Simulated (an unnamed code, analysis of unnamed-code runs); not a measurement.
### Ni2P2O7 (C2/m): does an added hole stay on Ni?

The cell holds 88 atoms: 16 Ni, 16 P and 56 O. Its edges and angles: a = 10.450 Å, b = 10.450 Å, c = 8.936 Å, α = 97.7°, β = 97.7°, γ = 104.3°. It derives from Ni2P2O7 (space group C2/m). Nearest the centre at fractional (0.093, 0.657, 0.250): O33 at 1.28 Å, O29 at 1.74 Å, Ni23 at 1.90 Å, P26 at 1.94 Å, O30 at 2.08 Å, O28 at 2.48 Å, O27 at 2.50 Å, O75 at 2.54 Å. The cell carries charge +1.

| Item | Value |
| --- | --- |
| method | plane-wave PAW DFT, PBEsol+U; relaxation of all atoms of a supercell at fixed charge in a uniform background; PAW set soft_1 (and 2 further levels or steps) |
| program | unnamed code and analysis of the unnamed code runs 0.2.0 |
| settings of one run | cutoff 420 eV, 1×1×1 k-mesh, smearing width 0.01 eV, sites (23, 67), host order antiferromagnetic in the unit cell, high spin, PAW set soft 1, cell from the host's, relaxed in a run of its own, Hubbard terms Ni d U_eff 5 eV |
| cost | 2 runs, 6.4 min in all on 4 threads of Arm Neoverse V2, shared host (the runs of this entry) |
| notes | The cell carries charge +1 in a uniform background. The run is spin-polarised, with a total moment of -1.00 μB a cell (absolute 31.07). One k-point samples the zone, so gaps and level spacings can miss the band edges. Keep in mind: sampling at the zone centre alone can move energies of charged and open-shell states by tenths of an eV or more in cells of this size; the images are only 8.9 Å apart; gap and trapping depend on the U chosen (Ni d 5.0 eV). |
| carrier trapped on the chosen site | no |
| size of the moment change on that site | 0.01 μB |

With PBEsol+U (5 eV) (Ni d 5.0 eV) the hole does not stay on the chosen Ni atom: it is spread over more than 30 atoms in effect, so no hop between such sites was computed. The magnetic order was assumed and need not be the ground state; parallel spins on neighbours help a carrier to spread. The search for lower electronic states was switched off. Another U, a hybrid or another start may give another answer.

[Hosts, paths, dates, database ids (printed as entryN), source tags and the programs' standing remarks are cut or masked in the printed files.]
